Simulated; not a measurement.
**KSbO3 (R-3): H_i (6-fold void), q = +1**

How does the lattice of KSbO3 (R-3) respond to H_i (6-fold void) at charge +1, and which states lie at the filling edge? The model is a cell of 40 host atoms with 1 H put in.

Method: plane-wave PAW DFT, LDA; relaxation and single points of a defect supercell at fixed charge in a uniform background.

## Step 1: Starting point

The cell holds 41 atoms: 8 K, 8 Sb, 24 O and 1 H. Cell: a = 10.721 Å, b = 10.721 Å, c = 6.692 Å, α = 66.4°, β = 66.4°, γ = 60.0°. It derives from KSbO3 (space group R-3). Nearest the centre at fractional (1.000, 0.000, 0.000): H41 at 0.00 Å, O15 at 2.48 Å, O37 at 2.48 Å, O8 at 2.48 Å, O29 at 2.48 Å, O20 at 2.48 Å, O26 at 2.48 Å, Sb33 at 2.91 Å. The cell carries charge +1.

Coordinates:

```xyz
41
Lattice="-5.3606 9.2848 0.0000 -10.7212 0.0000 0.0000 -2.6803 1.5475 5.9333" Properties=species:S:1:pos:R:3 pbc="T T T"
K    -5.3606    3.0949    5.4939
K    -5.3606    3.0949    0.4394
Sb   -8.0409    4.6424    2.9092
Sb   -2.6803    1.5475    3.0241
O    -4.2728    1.2659    1.8280
O    -6.4483    4.9240    4.1053
O    -7.4885    3.0674    1.8280
O    -3.2327    3.1224    4.1053
O    -4.3205    4.9515    1.8280
O    -6.4007    1.2384    4.1053
K   -10.7212    3.0949    5.4939
K   -10.7212    3.0949    0.4394
Sb  -13.4015    4.6424    2.9092
Sb   -8.0409    1.5475    3.0241
O    -9.6334    1.2659    1.8280
O   -11.8089    4.9240    4.1053
O   -12.8490    3.0674    1.8280
O    -8.5933    3.1224    4.1053
O    -9.6810    4.9515    1.8280
O   -11.7613    1.2384    4.1053
K    -8.0409    7.7373    5.4939
K    -8.0409    7.7373    0.4394
Sb  -10.7212    9.2848    2.9092
Sb   -5.3606    6.1899    3.0241
O    -6.9531    5.9083    1.8280
O    -9.1286    9.5664    4.1053
O   -10.1688    7.7098    1.8280
O    -5.9130    7.7648    4.1053
O    -7.0008    9.5939    1.8280
O    -9.0810    5.8808    4.1053
K   -13.4015    7.7373    5.4939
K   -13.4015    7.7373    0.4394
Sb  -16.0818    9.2848    2.9092
Sb  -10.7212    6.1899    3.0241
O   -12.3137    5.9083    1.8280
O   -14.4892    9.5664    4.1053
O   -15.5293    7.7098    1.8280
O   -11.2736    7.7648    4.1053
O   -12.3613    9.5939    1.8280
O   -14.4416    5.8808    4.1053
H    -5.3606    9.2848    0.0000
```

Known beforehand: the electronic dielectric constant, (3.48, 3.48, 2.84), and the static one, (8.11, 8.11, 5.57), computed on the host (DFPT, PBEsol, on the LDA cell), and a cell off the functional's own equilibrium shifts the ionic part.

The cell's shortest repeat is 6.7 Å.

## Step 2: Geometry, LDA

Each atom starts 0.05 Å or so off its site in a random direction: a symmetric start keeps its symmetry, and would miss off-centre moves and Jahn–Teller distortions. Forces are taken at one point at (¼, ¼, ¼). The cell holds 1 electron fewer than the neutral one, with a uniform background that keeps it neutral on the whole.

Input file qp1.relax/input.yaml:

```yaml
crystal:
  lattice:
    - [-2.68029191, 4.64240177, -1.0e-08]
    - [-5.36058382, 0.0, 0.0]
    - [-2.68029191, 1.54746727, 5.93331276]
  atoms:
    - { symbol: K, position: [0.35802102, 0.35802102, 0.92593694] }
    - { symbol: K, position: [0.64197898, 0.64197898, 0.07406306] }
    - { symbol: Sb, position: [0.83656018, 0.83656018, 0.49031946] }
    - { symbol: Sb, position: [0.16343982, 0.16343982, 0.50968054] }
    - { symbol: O, position: [0.16998406, 0.55804556, 0.30808903] }
    - { symbol: O, position: [0.83001594, 0.44195444, 0.69191097] }
    - { symbol: O, position: [0.55804556, 0.96388136, 0.30808903] }
    - { symbol: O, position: [0.44195444, 0.03611864, 0.69191097] }
    - { symbol: O, position: [0.96388136, 0.16998406, 0.30808903] }
    - { symbol: O, position: [0.03611864, 0.83001594, 0.69191097] }
  supercell: [2, 2, 1]
  defects: [{ interstitial: { symbol: H, position: [1.0, 0.0, 0.0] } }]
total_charge: 1
basis:
  ecutwfc: 420
  xc_grid: 2
hamiltonian:
  xc: lda
  pseudopotentials: { kind: paw, paw: { folder: soft_1 }, xc_functional: pbe }
kpoints:
  mp_grid: { grid: [1, 1, 1], shift: [0.25, 0.25, 0.25] }
scf:
  occupations: { method: fixed }
  max_iter: 60
output:
  forces: true
  charged_corrections: { epsilon: [3.48, 3.48, 2.84], static_epsilon: [8.11, 8.11, 5.57] }
relax:
  f_tol: 0.02
  max_steps: 80
  random_displacement: { amplitude: 0.05, seed: 3668 }
checkpoint:
  write: "../qp1.relax.run"
  compress: false
  write_wavefunctions: true
  write_every: 100000
```

Run with:

```
dft run input.yaml --threads 4 --pin off --max-ram 15073MiB --backend cpu --events-out ev --progress --plain --runs-dir out
```

Numbers of over 12 decimals in the logs are rounded to 6 here.

Output:

```text
[... repeated set-up lines and file paths are left out, and long positions are rounded to six places ...]
Engine: dft, x86_64-unknown-linux-gnu
Pseudopotentials: kind: paw
Pseudopotential: K, paw, valence charge 9, recommended cutoff 420 eV (normal), soft_1/K.paw
Pseudopotential: Sb, paw, valence charge 15, recommended cutoff 420 eV (normal), soft_1/Sb.paw
Pseudopotential: O, paw, valence charge 6, recommended cutoff 420 eV (normal), soft_1/O.paw
Pseudopotential: H, paw, valence charge 1, recommended cutoff 420 eV (normal), soft_1/H.paw
Functional definition: SPW92
  exchange = slater_x
  correlation = pw_c
Crystal: 41 atoms, lattice volume = 590.625 Å³
Basis set: ecut = 420 eV, 11471 PW (Γ), exchange–correlation on 144×144×90 points (8 copies of the dense FFT grid, shifted against one another)
Bands: 209, of which v1, the nominal top of the filled ones, is band 168 counted from 1 (167 counted from 0)
Symmetry: 1 space group operations
k-points: 1
Non-local potential: K, projectors of the file, l = 0: 3, l = 1: 2, l = 2: 2
Non-local potential: Sb, projectors of the file, l = 0: 2, l = 1: 2, l = 2: 2, l = 3: 1
Non-local potential: O, projectors of the file, l = 0: 2, l = 1: 2, l = 2: 1
Non-local potential: H, projectors of the file, l = 0: 2, l = 1: 1
PAW form: soft (Blöchl's): semilocal exchange-correlation on the pseudo side does not see the compensation charge
PAW frozen core: K, regenerated for the run's functional, and the local potential with it (the file was generated under x = pbe(κ = 0.804, μ = 0.219515), c = pbe(β = 0.066725))
PAW frozen core: Sb, regenerated for the run's functional, and the local potential with it (the file was generated under x = pbe(κ = 0.804, μ = 0.219515), c = pbe(β = 0.066725))
PAW frozen core: O, regenerated for the run's functional, and the local potential with it (the file was generated under x = pbe(κ = 0.804, μ = 0.219515), c = pbe(β = 0.066725))
PAW one-centre angular grid: K, 110 points (default); XC on 64 Gauss nodes
PAW one-centre angular grid: Sb, 590 points (default); XC on 64 Gauss nodes
PAW one-centre angular grid: O, 110 points (default); XC on 64 Gauss nodes
PAW one-centre angular grid: H, 110 points (default); XC on 64 Gauss nodes
Initial density: superposition of atomic densities (chi_scale 0.1, normalization cell, long waves kept (reshape's long-wave potential 0.12 eV rms))
Initial wavefunctions: pseudopotential atomic-orbital guess
Functional: x = slater, c = lda
SCF iter   1: F=—  HF=-76026.626738 eV  |F-HF|=—  |Δ(HF+E_count)|=         —  Δρ=6.70e-2  dr2=4.59e1  ethr=3.10e-3  ⟨swp⟩=4.0  Hψ=761  notcnv=0  defer=38
preconditioner: auto → Resta (q_TF=auto, 2.483 Å⁻¹)  ε∞=3.0  [insulator: Δε(μ)=1.467 eV  Ē_g=19.137 eV  n_scr=150 (ndim 8)  ℏωp=27.3 eV  f_vac=0.035  ε∞_Penn≈3.0]
SCF iter   2: F=—  HF=-76012.576247 eV  |F-HF|=—  |Δ(HF+E_count)|=    1.41e1  Δρ=3.22e-2  dr2=1.01e1  ethr=3.10e-3  ⟨swp⟩=3.0  Hψ=402  notcnv=0  defer=39
SCF iter   3: F=—  HF=-76008.657362 eV  |F-HF|=—  |Δ(HF+E_count)|=    3.92e0  Δρ=1.20e-2  dr2=9.32e-1  ethr=3.01e-3  ⟨swp⟩=2.0  Hψ=354  notcnv=0  defer=39
SCF iter   4: F=—  HF=-76008.511272 eV  |F-HF|=—  |Δ(HF+E_count)|=   1.46e-1  Δρ=9.95e-3  dr2=6.76e-1  ethr=2.77e-4  ⟨swp⟩=3.0  Hψ=301  notcnv=0  defer=39
SCF iter   5: F=—  HF=-76008.428446 eV  |F-HF|=—  |Δ(HF+E_count)|=   8.28e-2  Δρ=4.30e-3  dr2=1.37e-1  ethr=2.01e-4  ⟨swp⟩=3.0  Hψ=287  notcnv=0  defer=39
SCF iter   6: F=—  HF=-76008.406247 eV  |F-HF|=—  |Δ(HF+E_count)|=   2.22e-2  Δρ=1.47e-3  dr2=1.87e-2  ethr=4.08e-5  ⟨swp⟩=2.0  Hψ=233  notcnv=0  defer=39
SCF iter   7: F=—  HF=-76008.404934 eV  |F-HF|=—  |Δ(HF+E_count)|=   1.31e-3  Δρ=1.07e-3  dr2=7.57e-3  ethr=5.57e-6  ⟨swp⟩=2.0  Hψ=293  notcnv=0  defer=39
SCF iter   8: F=—  HF=-76008.404876 eV  |F-HF|=—  |Δ(HF+E_count)|=   5.85e-5  Δρ=3.47e-4  dr2=9.70e-4  ethr=2.25e-6  ⟨swp⟩=2.0  Hψ=280  notcnv=0  defer=39
SCF iter   9: F=—  HF=-76008.404886 eV  |F-HF|=—  |Δ(HF+E_count)|=   1.05e-5  Δρ=1.68e-4  dr2=1.89e-4  ethr=2.89e-7  ⟨swp⟩=2.0  Hψ=296  notcnv=0  defer=39
SCF iter  10: F=—  HF=-76008.404927 eV  |F-HF|=—  |Δ(HF+E_count)|=   4.05e-5  Δρ=6.52e-5  dr2=2.73e-5  ethr=5.63e-8  ⟨swp⟩=2.0  Hψ=239  notcnv=0  defer=39
SCF iter  11: F=—  HF=-76008.404936 eV  |F-HF|=—  |Δ(HF+E_count)|=   8.59e-6  Δρ=4.45e-5  dr2=1.15e-5  ethr=2.98e-9  ⟨swp⟩=5.0  Hψ=664  notcnv=0
SCF iter  12: F=-76008.404937 eV  HF=-76008.404937 eV  |F-HF|=5.69e-8  |Δ(HF+E_count)|=   1.00e-6  Δρ=1.51e-5  dr2=1.19e-6  ethr=2.98e-9  ⟨swp⟩=4.0  Hψ=606  notcnv=0
SCF 1 converged in 12 iterations: F = -76008.404937 eV  dr2 = 1.19e-6
  greatest PAW one-centre occupation: 0.999 electrons in one spin orbital (limit 2), on the Sb atom at site 2 (counted from 0), in its partial waves of l = 2
relax step   1: F+E_penalty+E_count = -76008.40493660 eV  Δ(F+E_penalty+E_count) = +0.000e0 eV  max|allowed force component| = 2.295e0 eV/Å  Δτ_max = 0.0000 Å  (12 SCF iters, dr2 threshold 1.00e-5 eV, accepted)
[... the SCF cycles and remarks between the steps are left out from here to the last step ...]
relax step   2: F+E_penalty+E_count = -76009.22382825 eV  Δ(F+E_penalty+E_count) = -8.189e-1 eV  max|allowed force component| = 1.077e0 eV/Å  Δτ_max = 0.1949 Å  (8 SCF iters, dr2 threshold 1.00e-4 eV, accepted)
relax step   3: F+E_penalty+E_count = -76009.65568481 eV  Δ(F+E_penalty+E_count) = -4.319e-1 eV  max|allowed force component| = 9.223e-1 eV/Å  Δτ_max = 0.1977 Å  (7 SCF iters, dr2 threshold 7.25e-5 eV, accepted)
relax step   4: F+E_penalty+E_count = -76010.07216391 eV  Δ(F+E_penalty+E_count) = -4.165e-1 eV  max|allowed force component| = 1.579e0 eV/Å  Δτ_max = 0.1960 Å  (6 SCF iters, dr2 threshold 1.00e-4 eV, accepted)
relax step   5: F+E_penalty+E_count = -76010.79427800 eV  Δ(F+E_penalty+E_count) = -7.221e-1 eV  max|allowed force component| = 2.516e0 eV/Å  Δτ_max = 0.1962 Å  (6 SCF iters, dr2 threshold 1.00e-4 eV, accepted)
relax step   6: F+E_penalty+E_count = -76012.03321395 eV  Δ(F+E_penalty+E_count) = -1.239e0 eV  max|allowed force component| = 3.141e0 eV/Å  Δτ_max = 0.1958 Å  (6 SCF iters, dr2 threshold 1.00e-4 eV, accepted)
relax step   7: F+E_penalty+E_count = -76012.48546593 eV  Δ(F+E_penalty+E_count) = -4.523e-1 eV  max|allowed force component| = 4.308e0 eV/Å  Δτ_max = 0.1924 Å  (7 SCF iters, dr2 threshold 1.00e-4 eV, accepted)
relax step   8: F+E_penalty+E_count = -76012.93576666 eV  Δ(F+E_penalty+E_count) = -4.503e-1 eV  max|allowed force component| = 1.296e0 eV/Å  Δτ_max = 0.1945 Å  (6 SCF iters, dr2 threshold 1.00e-4 eV, accepted)
relax step   9: F+E_penalty+E_count = -76012.97712342 eV  Δ(F+E_penalty+E_count) = -4.136e-2 eV  max|allowed force component| = 6.913e-1 eV/Å  Δτ_max = 0.2000 Å  (7 SCF iters, dr2 threshold 1.00e-4 eV, accepted)
relax step  10: F+E_penalty+E_count = -76013.05727497 eV  Δ(F+E_penalty+E_count) = -8.015e-2 eV  max|allowed force component| = 5.354e-1 eV/Å  Δτ_max = 0.1606 Å  (6 SCF iters, dr2 threshold 4.32e-5 eV, accepted)
relax step  11: F+E_penalty+E_count = -76013.08896026 eV  Δ(F+E_penalty+E_count) = -3.169e-2 eV  max|allowed force component| = 4.790e-1 eV/Å  Δτ_max = 0.1611 Å  (6 SCF iters, dr2 threshold 8.16e-5 eV, accepted)
relax step  12: F+E_penalty+E_count = -76013.09891254 eV  Δ(F+E_penalty+E_count) = -9.952e-3 eV  max|allowed force component| = 2.307e-1 eV/Å  Δτ_max = 0.0433 Å  (5 SCF iters, dr2 threshold 1.00e-4 eV, accepted)
relax step  13: F+E_penalty+E_count = -76013.10611675 eV  Δ(F+E_penalty+E_count) = -7.204e-3 eV  max|allowed force component| = 1.632e-1 eV/Å  Δτ_max = 0.0926 Å  (6 SCF iters, dr2 threshold 1.24e-5 eV, accepted)
relax step  14: F+E_penalty+E_count = -76013.10824452 eV  Δ(F+E_penalty+E_count) = -2.128e-3 eV  max|allowed force component| = 8.206e-2 eV/Å  Δτ_max = 0.0413 Å  (6 SCF iters, dr2 threshold 6.18e-6 eV, accepted)
relax step  15: F+E_penalty+E_count = -76013.11007424 eV  Δ(F+E_penalty+E_count) = -1.830e-3 eV  max|allowed force component| = 1.019e-1 eV/Å  Δτ_max = 0.0893 Å  (7 SCF iters, dr2 threshold 1.70e-6 eV, accepted)
relax step  16: F+E_penalty+E_count = -76013.11153871 eV  Δ(F+E_penalty+E_count) = -1.464e-3 eV  max|allowed force component| = 4.741e-2 eV/Å  Δτ_max = 0.0224 Å  (6 SCF iters, dr2 threshold 2.63e-6 eV, accepted)
relax step  17: F+E_penalty+E_count = -76013.11179095 eV  Δ(F+E_penalty+E_count) = -2.522e-4 eV  max|allowed force component| = 2.138e-2 eV/Å  Δτ_max = 0.0087 Å  (6 SCF iters, dr2 threshold 4.86e-7 eV, accepted)
SCF iter   1: F=—  HF=-76013.111513 eV  |F-HF|=—  |Δ(HF+E_count)|=         —  Δρ=1.58e-4  dr2=6.82e-5  ethr=2.82e-7  ⟨swp⟩=5.0  Hψ=417  notcnv=0  defer=39
SCF iter   2: F=—  HF=-76013.111843 eV  |F-HF|=—  |Δ(HF+E_count)|=   3.31e-4  Δρ=7.80e-5  dr2=1.52e-5  ethr=2.03e-8  ⟨swp⟩=2.0  Hψ=323  notcnv=0  defer=33
SCF iter   3: F=—  HF=-76013.111842 eV  |F-HF|=—  |Δ(HF+E_count)|=   1.09e-6  Δρ=3.90e-5  dr2=6.91e-6  ethr=4.52e-9  ⟨swp⟩=2.0  Hψ=345  notcnv=0  defer=33
SCF iter   4: F=—  HF=-76013.111841 eV  |F-HF|=—  |Δ(HF+E_count)|=   1.15e-6  Δρ=9.22e-6  dr2=4.43e-7  ethr=2.06e-9  ⟨swp⟩=2.0  Hψ=285  notcnv=0  defer=33
SCF iter   5: F=—  HF=-76013.111841 eV  |F-HF|=—  |Δ(HF+E_count)|=   6.05e-9  Δρ=5.33e-6  dr2=1.47e-7  ethr=2.98e-11  ⟨swp⟩=5.0  Hψ=735  notcnv=0
SCF iter   6: F=-76013.111841 eV  HF=-76013.111841 eV  |F-HF|=6.11e-10  |Δ(HF+E_count)|=   2.28e-8  Δρ=1.42e-6  dr2=1.07e-8  ethr=2.98e-11  ⟨swp⟩=4.0  Hψ=669  notcnv=0
SCF 18 converged in 6 iterations: F = -76013.111841 eV  dr2 = 1.07e-8
relax step  18: F+E_penalty+E_count = -76013.11184096 eV  Δ(F+E_penalty+E_count) = -5.001e-5 eV  max|allowed force component| = 1.440e-2 eV/Å  Δτ_max = 0.0042 Å  (6 SCF iters, accepted)
NSCF: frozen V_eff on 1 k-points
the band table was solved once a step of the walk had ended and its energy, with any forces and stress, was formed, with the checks that follow a solve (967 applications of the Hamiltonian). They found nothing against the state; [...]
SCF converged after 6 iterations
Free energy (F): -76013.111841 eV
Harris-Foulkes:  -76013.111841 eV  (|F-HF|=6.11e-10)
Internal energy: -76013.111841 eV  (E = F + TS)
E sigma→0 (E₀):  -76013.111841 eV
Fermi energy:    5.597046 eV
--- Per-component energies (eV) ---
  E_band       = -2353.994403
  E_kinetic    = 7421.649525
  E_local      = -29802.575710  (includes V_loc(G=0)·N_el)
  E_nonlocal   = 4620.232149
  E_hartree    = 11942.638980
  E_xc         = -3543.165594
  E_vxc        = -4218.759318  (∫ρ·V_xc dr)
  E_paw        = -44795.588936  (= ΣΔE_a)
  E_vpaw       = -4259.839075  (= ΣTr[D̂ρ^β])
  E_aug_tail   = 0.018744  (compensation charges beyond the density's cutoff)
  E_ewald      = -21865.177603
  E_core_change = 8.856603  (= ΣΔE_core)
  E_smearing   = -0.000000  (= −TS)
  E_closure    = -0.000000  (closes the sum)
  E_deformation_potential = 15.597404  (in the stress; not in F)
  Σ components = -76013.111841   (vs F -76013.111841, Δ=0.00e0)
--- Forces (eV/Å), atoms counted from 1 ---
  atom   1  K     -0.00083904    -0.00075022     0.00039894
  atom   2  K     -0.00024030    -0.00024327    -0.00004139
  [... 1 atom left out ...]
  atom   4  Sb     0.00138339    -0.00555596     0.00129779
  [... 3 atoms left out ...]
  atom   8  O     -0.01440081     0.00660094    -0.01245582
  [... 6 atoms left out ...]
  atom  15  O     -0.00065644     0.00085432    -0.00110052
  [... 4 atoms left out ...]
  atom  20  O     -0.00037939     0.00099124    -0.00105809
  [... 5 atoms left out ...]
  atom  26  O      0.00042388     0.00210398    -0.00054485
  [... 2 atoms left out ...]
  atom  29  O      0.00102688     0.00066555    -0.00042099
  [... 2 atoms left out ...]
  atom  32  K     -0.00007346     0.00005635    -0.00007510
  atom  33  Sb     0.00025001    -0.00114199     0.00142779
  [... 3 atoms left out ...]
  atom  37  O      0.00034802    -0.00021044    -0.00055850
  [... 3 atoms left out ...]
  atom  41  H      0.01348527    -0.00622174     0.01113647
  max |Σ_I F_I| component: 1.71e-5 eV/Å
--- Charged-cell corrections in eV (Makov–Payne, q = +1.000 e, ε = [8.110, 8.110, 5.570]) ---
  F (periodic)     = -76013.111841  (uncorrected; the corrections below are reported, never added to it)
  E_corr1          = +0.338848  (monopole, q²α_M/2ε̄L, of the cell on which ε is isotropic)
  F Makov-Payne    = -76012.772993  (F + E_corr1; no measured alignment; for a localised charge, not one spread in a band: unchecked)
  no potential alignment in this run, which stands beside a crystal: run the host's input off dft write-host-input, and read the two finished runs by dft place-levels (neither reads a slab, a wire or a sheet, whose cell leaves a vacuum)
--- Band table (eV) ---
  k-point 0: bands = ["-22.3606", "-22.3348", "-22.3130", "-22.2689", [... 201 left out ...] "15.4199", "15.4713", "15.5992", "15.7444"]
--- Relaxed structure (18 steps of the walk, 18 accepted, 0 SCFs on fresh bases) ---
  F+E_penalty+E_count = -76013.11184096 eV   max|allowed force component| = 1.440e-2 eV/Å
  atoms:
    - { symbol: K, position: [0.173252, 0.195019, 0.930148] }
    - { symbol: K, position: [0.322882, 0.319082, 0.079289] }
    [... 1 atom left out ...]
    - { symbol: Sb, position: [0.066989, 0.093495, 0.500584] }
    [... 3 atoms left out ...]
    - { symbol: O, position: [0.201407, 0.019304, 0.723420] }
    [... 6 atoms left out ...]
    - { symbol: O, position: [0.086176, 0.780634, 0.304665] }
    [... 4 atoms left out ...]
    - { symbol: O, position: [0.018708, 0.919684, 0.688131] }
    [... 5 atoms left out ...]
    - { symbol: O, position: [0.905469, 0.227364, 0.688571] }
    [... 2 atoms left out ...]
    - { symbol: O, position: [0.977940, 0.086640, 0.299891] }
    [... 2 atoms left out ...]
    - { symbol: K, position: [0.817317, 0.822063, 0.074596] }
    - { symbol: Sb, position: [0.917251, 0.916814, 0.489587] }
    [... 3 atoms left out ...]
    - { symbol: O, position: [0.775123, 0.978046, 0.314545] }
    [... 3 atoms left out ...]
    - { symbol: H, position: [0.161476, -0.053258, -0.162897] }
```

Elapsed: 57 s, on 4 threads of Intel Xeon Platinum 8488C (Sapphire Rapids), shared host; peak memory 1 GiB; 3.3 min of CPU time.

The steps of the relaxation:

```
step  energy less that of the first step (eV)  largest force component (eV/Å)
   1                                   0.0000                          2.2947
   2                                  -0.8189                          1.0768
   3                                  -1.2507                          0.9223
   4                                  -1.6672                          1.5786
   5                                  -2.3893                          2.5162
   6                                  -3.6283                          3.1407
   7                                  -4.0805                          4.3079
   8                                  -4.5308                          1.2959
   9                                  -4.5722                          0.6913
  10                                  -4.6523                          0.5354
  11                                  -4.6840                          0.4790
  12                                  -4.6940                          0.2307
  13                                  -4.7012                          0.1632
  14                                  -4.7033                          0.0821
  15                                  -4.7051                          0.1019
  16                                  -4.7066                          0.0474
  17                                  -4.7069                          0.0214
  18                                  -4.7069                          0.0144
```

The atoms that moved most (Å, from the sites as typed, ahead of the random displacement, the mean shift of all atoms taken out):

```
atom      dx      dy      dz  length
 H41   0.141   1.241  -0.968   1.581
  O8   0.006  -0.139   0.185   0.231
 K12  -0.095   0.124   0.144   0.213
 Sb4  -0.024  -0.157  -0.056   0.168
 O17  -0.110  -0.042   0.114   0.164
  K1  -0.153  -0.053   0.023   0.164
 K11   0.122  -0.029   0.029   0.129
 O26  -0.010  -0.099  -0.022   0.102
```

The largest force component ends at 0.0144 eV/Å, within the tolerance of 0.02 eV/Å. The energy fell by 4.71 eV, counted from the randomly displaced start.

Neighbours of H41 at the end:

```
atom  distance (Å)
  O8         0.983
 O20         2.306
 Sb4         2.443
 K12         2.525
 O16         2.647
 K11         2.734
Sb13         2.775
 O15         2.926
```

Among the atoms that came to bonding distance: O8–H41 0.98 Å (from 2.48).

(Part 1 of 2 ends here.)

[Logs are printed without paths, hosts, clocks, repeated set-up lines and the standing remarks that a program may print on its own settings, such as how far it seeks lower states.]

[Hosts, paths, dates, database ids (printed as entryN), source tags and the programs' standing remarks are cut or masked in the printed files.]

[A defect's name tells the site on which it was built; relaxed atoms can leave that site.]

[For some hosts the program warned that the k-mesh of the response run may be too coarse for force constants and the static dielectric constant; such warnings are not shown here.]
